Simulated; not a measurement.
In doubt: masses and optical values from hybrid runs of this build are listed as unsure (in some of the runs), which bears on the screening that GW takes from such a start.

SnS2 (I-42d), computed twice by G0W0.

It takes space group I-42d (No. 122, tetragonal). Conventional cell: a = 5.926 Å, b = 5.926 Å, c = 9.822 Å, α = 90.00°, β = 90.00°, γ = 90.00°. Nearest to Sn lie 4 S at 2.41 Å. Nearest to S lie 2 Sn at 2.41 Å. Farther neighbours and most contacts between anions are not listed.

```xyz
6
Lattice="-2.9632 2.9632 4.9111 2.9632 -2.9632 4.9111 2.9632 2.9632 -4.9111" Properties=species:S:1:pos:R:3 pbc="T T T"
Sn    0.0000    2.9632    2.4556
Sn    0.0000    0.0000    0.0000
S     1.5128    1.4816    6.1389
S     4.4449    1.4504   -1.2278
S     1.4504    1.4816    1.2278
S    -1.4816    1.5128    3.6833
```

The cell and positions are those that the Materials Project relaxed with its own functionals (PBE, PBE+U or r2SCAN), kept fixed. This is not the form that SnS2 usually takes at ambient conditions.

The first (start LDA, 4×4×4 mesh, 476 empty bands, screening to 114 eV, PAW set soft_1 files; 1 × NVIDIA H100 80GB HBM3 (shared by 6 runs) with 2 threads of AMD EPYC 7R13 (Zen 3), shared host) gave, on its mesh: starting gap 1.71 eV, G0W0 gap 2.95 eV, RPA ε∞ (mean) 5.53, 50 s.

The second changes start from LDA to HSE06. What does it give?

It gave: starting gap 2.97 eV, G0W0 gap 3.61 eV, RPA ε∞ (mean) 4.11, 79 s. The G0W0 gap moves by +0.67 eV, +1.25 eV from the start and −0.59 eV from the correction. Σc changes by −0.18 eV at the valence top and +0.06 eV at the conduction bottom, and Σx − Vxc between them by −0.82 eV.

Limits: not at the basis limit; no spin-orbit coupling.

[Paths, hosts, dates, memory and timing lines, banners, echoed tables and standing remarks are left out of the program output.]

[Logs are printed without paths, hosts, clocks, repeated set-up lines and the standing remarks that a program may print on its own settings, such as how far it seeks lower states.]

[Runs of the session that timed out or met a known fault of the program may be left out.]

[Cells called generated may have been cut or substituted from an entry of the Crystallography Open Database or the Materials Project.]

[Hosts, paths, dates, database ids (printed as entryN), source tags and the programs' standing remarks are cut or masked in the printed files.]
